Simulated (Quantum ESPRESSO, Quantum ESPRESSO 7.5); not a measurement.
## Au(111): thickness series by an ASE script

How thick must a slab of Au(111) be?

Main program and level: Quantum ESPRESSO 7.5; plane-wave DFT, PBE, GBRV ultrasoft pseudopotentials.

Experimental background.

For Au (clean (111) face, which reconstructs), “Properties of real metallic surfaces: Effects of density functional semilocality and van der Waals nonlocality” (2017, arxiv:1702.08515) quotes earlier work: work function (clean (111) face, which reconstructs) 5.33 eV.

Most raw output is cut from this account.

## Step 1: The starting structure

The cell holds 8 atoms: 8 Au. Its edges and angles: a = 2.885 Å, b = 2.885 Å, c = 31.489 Å, α = 90.0°, β = 90.0°, γ = 60.0°. It derives from Au. Vacuum lies along c.

Coordinates:

```
CELL_PARAMETERS angstrom
2.88500 0.00000 0.00000
1.44250 2.49848 0.00000
0.00000 0.00000 31.48912
ATOMIC_POSITIONS crystal
Au 0.66667 0.66667 0.23818
Au 0.00000 0.00000 0.31298
Au 0.33333 0.33333 0.38779
Au 0.66667 0.66667 0.46260
Au 0.00000 0.00000 0.53740
Au 0.33333 0.33333 0.61221
Au 0.66667 0.66667 0.68702
Au 0.00000 0.00000 0.76182
```

## Step 2: The script

ASE writes the inputs, starts pw.x and reads the results. Under ESM bc1 the zero of energy of a symmetric slab is the vacuum, so the work function is minus the Fermi level.

File run.py:

```python
import json
import numpy as np
from ase.build import fcc111
from ase.calculators.espresso import Espresso, EspressoProfile

profile = EspressoProfile(command='mpirun -n 4 pw.x -nk 4', pseudo_dir='../pseudo')
pseudopotentials = {'Au': 'au_pbe_v1.uspp.F.UPF'}
system = {'ecutwfc': 40, 'ecutrho': 200, 'occupations': 'smearing', 'smearing': 'mv', 'degauss': 0.02}


def calculator(name, kpts, **extra):
    data = dict(control=dict(tprnfor=True, verbosity='high', disk_io='none'),
                system=system | extra,
                electrons=dict(conv_thr=1e-07, mixing_beta=0.4, mixing_mode='local-TF',
                               electron_maxstep=100))
    return Espresso(profile=profile, directory=name, pseudopotentials=pseudopotentials, kpts=kpts, input_data=data)


def centre(atoms):
    z = atoms.positions[:, 2]
    atoms.positions[:, 2] -= (z.max() + z.min()) / 2  # ESM wants the slab about z = 0
    return atoms


rows = []
for n in [3, 4, 5, 6, 7, 8]:
    slab = centre(fcc111('Au', size=(1, 1, n), a=4.08, vacuum=7.5, periodic=True))
    slab.set_initial_magnetic_moments([0.0] * n)
    slab.calc = calculator(f'n{n}', (12, 12, 1), assume_isolated='esm', esm_bc='bc1')
    energy = slab.get_potential_energy()
    work = -slab.calc.get_fermi_level()
    force = slab.get_forces()[-1, 2]
    rows.append([n, energy, work, force])
    print(f'{n} layers: E = {energy:.5f} eV, work function {work:.3f} eV, force on the top atom {force:+.3f} eV/A')

n, energy = np.array(rows)[:, :2].T
slope, offset = np.polyfit(n[1:], energy[1:], 1)
area = np.linalg.norm(np.cross(*slab.cell[:2]))
gamma = offset / (2 * area) * 16.0218
print(f'bulk energy from the slope {slope:.5f} eV an atom; unrelaxed surface energy {gamma:.3f} J/m^2')
json.dump(dict(rows=rows, slope=slope, gamma=gamma), open('result.json', 'w'))
```

Started as:

```bash
OMP_NUM_THREADS=1 python run.py
```

The job ended after 8.5 min (4 MPI ranks of Arm Neoverse V2, shared host; peak memory 1 GiB; 34 min of CPU time).

Read from the output:

| Property | Result |
| --- | --- |
| surface energy | 0.6367 J/m² |
| work function of the thickest slab | 5.163 eV |

The work function by layers:

| layers | work function (eV) |
| --- | --- |
| 3.00 | 5.23 |
| 4.00 | 5.09 |
| 5.00 | 5.21 |
| 6.00 | 5.14 |
| 7.00 | 5.19 |
| 8.00 | 5.16 |

Force on the top atom along the normal against layers:

| layers | force on the top atom along the normal (eV/Å) |
| --- | --- |
| 3.00 | 0.460 |
| 4.00 | 0.422 |
| 5.00 | 0.471 |
| 6.00 | 0.474 |
| 7.00 | 0.474 |
| 8.00 | 0.491 |

The energy less the bulk line's slope by layers:

| layers | energy less the bulk line's slope (meV) |
| --- | --- |
| 3.00 | 576 |
| 4.00 | 578 |
| 5.00 | 568 |
| 6.00 | 583 |
| 7.00 | 548 |
| 8.00 | 588 |

## Step 3: The script: PBE, SSSP efficiency

Level of this step: plane-wave DFT, PBE, SSSP efficiency pseudopotentials (Quantum ESPRESSO 7.5).

run.py is the input of step 2 with these lines changed:

```diff
@@ -6,4 +6,4 @@
 profile = EspressoProfile(command='mpirun -n 4 pw.x -nk 4', pseudo_dir='../pseudo')
-pseudopotentials = {'Au': 'au_pbe_v1.uspp.F.UPF'}
-system = {'ecutwfc': 40, 'ecutrho': 200, 'occupations': 'smearing', 'smearing': 'mv', 'degauss': 0.02}
+pseudopotentials = {'Au': 'Au_ONCV_PBE-1.0.oncvpsp.upf'}
+system = {'ecutwfc': 45, 'ecutrho': 360, 'occupations': 'smearing', 'smearing': 'mv', 'degauss': 0.02}
```

Started as:

```bash
OMP_NUM_THREADS=1 python run.py
```

It took 11 min on 4 MPI ranks; peak memory 1.1 GiB; 43 min of CPU time.

Numbers from this step:

| Property | Result |
| --- | --- |
| surface energy | 0.6542 J/m² |
| work function of the thickest slab | 5.152 eV |

Table of work function by layers:

| layers | work function (eV) |
| --- | --- |
| 3.00 | 5.22 |
| 4.00 | 5.08 |
| 5.00 | 5.19 |
| 6.00 | 5.13 |
| 7.00 | 5.18 |
| 8.00 | 5.15 |

The force on the top atom along the normal by layers:

| layers | force on the top atom along the normal (eV/Å) |
| --- | --- |
| 3.00 | 0.459 |
| 4.00 | 0.413 |
| 5.00 | 0.470 |
| 6.00 | 0.462 |
| 7.00 | 0.483 |
| 8.00 | 0.484 |

Table of energy less the bulk line's slope by layers:

| layers | energy less the bulk line's slope (meV) |
| --- | --- |
| 3.00 | 591 |
| 4.00 | 594 |
| 5.00 | 583 |
| 6.00 | 599 |
| 7.00 | 564 |
| 8.00 | 604 |

## Step 4: The script, with pools = 64

Another try, with an input changed as a hurried user might.

Level of this step: plane-wave DFT, PBE, GBRV ultrasoft pseudopotentials (Quantum ESPRESSO 7.5).

run.py is the input of step 2 with these lines changed:

```diff
@@ -5,3 +5,3 @@
 
-profile = EspressoProfile(command='mpirun -n 4 pw.x -nk 4', pseudo_dir='../pseudo')
+profile = EspressoProfile(command='mpirun -n 4 pw.x -nk 64', pseudo_dir='../pseudo')
 pseudopotentials = {'Au': 'au_pbe_v1.uspp.F.UPF'}
@@ -14,3 +14,3 @@
                 electrons=dict(conv_thr=1e-07, mixing_beta=0.4, mixing_mode='local-TF',
-                               electron_maxstep=100))
+                               electron_maxstep=60))
     return Espresso(profile=profile, directory=name, pseudopotentials=pseudopotentials, kpts=kpts, input_data=data)
@@ -25,3 +25,3 @@
 rows = []
-for n in [3, 4, 5, 6, 7, 8]:
+for n in [3, 4, 5]:
     slab = centre(fcc111('Au', size=(1, 1, n), a=4.08, vacuum=7.5, periodic=True))
```

Started as:

```bash
OMP_NUM_THREADS=1 python run.py
```

Run time: 2 s. Hardware: 4 MPI ranks; peak memory 0.33 GiB.

The input was rejected at the start.

The fault put into the input: more pools than k-points or ranks (pools = 64).

The number of pools must divide the number of ranks; pools beyond the number of k-points stand idle.

## Step 5: The arithmetic

γ = (E_N − N e_bulk)/(2A). The excess of the thickest slab is 0.588 eV and A = 7.208 Å²: 0.588/(2 × 7.208) × 16.02 = 0.65 J/m² (1 eV/Å² = 16.02 J/m²); the fit's intercept gives 0.64.

## Step 6: Summary of results

```yaml
work_function_of_the_thickest_slab_pbe_gbrv_ultrasoft: 5.16 eV
unrelaxed_surface_energy_pbe_gbrv_ultrasoft: 0.64 J/m²
work_function_of_the_thickest_slab_pbe_sssp_efficiency: 5.15 eV
unrelaxed_surface_energy_pbe_sssp_efficiency: 0.65 J/m²
```

In words: The thickest slab gives a work function of 5.16 eV and the series an unrelaxed surface energy of 0.64 J/m² (PBE, GBRV ultrasoft). The work function swings by 0.13 eV over 3 to 8 layers and by 0.03 eV over the last step; confined states crossing the Fermi level and the finite mesh both contribute. From 5 layers on it stays within 0.1 eV. The force on the top atom of the thickest slab points outwards (0.49 eV/Å). Experiment, extrapolated from the liquid and averaged over faces, gives a surface energy of 1.50 J/m² (arxiv:0801.1077, 2008); the value here lies under it, as is usual for gradient-corrected functionals. The slabs are cut from the bulk at the tabulated lattice constant and not relaxed; the surface energy comes from a straight line through the energies of all but the thinnest slab. Spin-orbit coupling is left out; depending on the atoms that carry the levels of interest, it can split and shift them by tenths of an eV to an eV or more. A file of the SSSP efficiency set has a known flaw or wants a higher cutoff, so those values deserve less trust.

Calculation against experiment:

| quantity | measured | PBE, GBRV | PBE, SSSP efficiency |
| --- | --- | --- | --- |
| work function (clean (111) face, which reconstructs) (eV) | 5.33 | 5.16 (-0.17 eV) | 5.15 (-0.18 eV) |

Measured values from arxiv:1702.08515 (2017).

Verdict: The grades are ours: good and fair within 3 and 7 % for the work function. Other measurements of the same face can differ from the value quoted by 0.1 to 0.2 eV.

[Logs are printed without paths, hosts, clocks, repeated set-up lines and the standing remarks that a program may print on its own settings, such as how far it seeks lower states.]

[Hosts, paths, dates, database ids (printed as entryN), source tags and the programs' standing remarks are cut or masked in the printed files.]

[Maps of the electrostatic potential energy from the unnamed code leave out the sawtooth potential of an applied field or a dipole correction, so their vacuum need not be flat; planar profiles and work functions include it.]
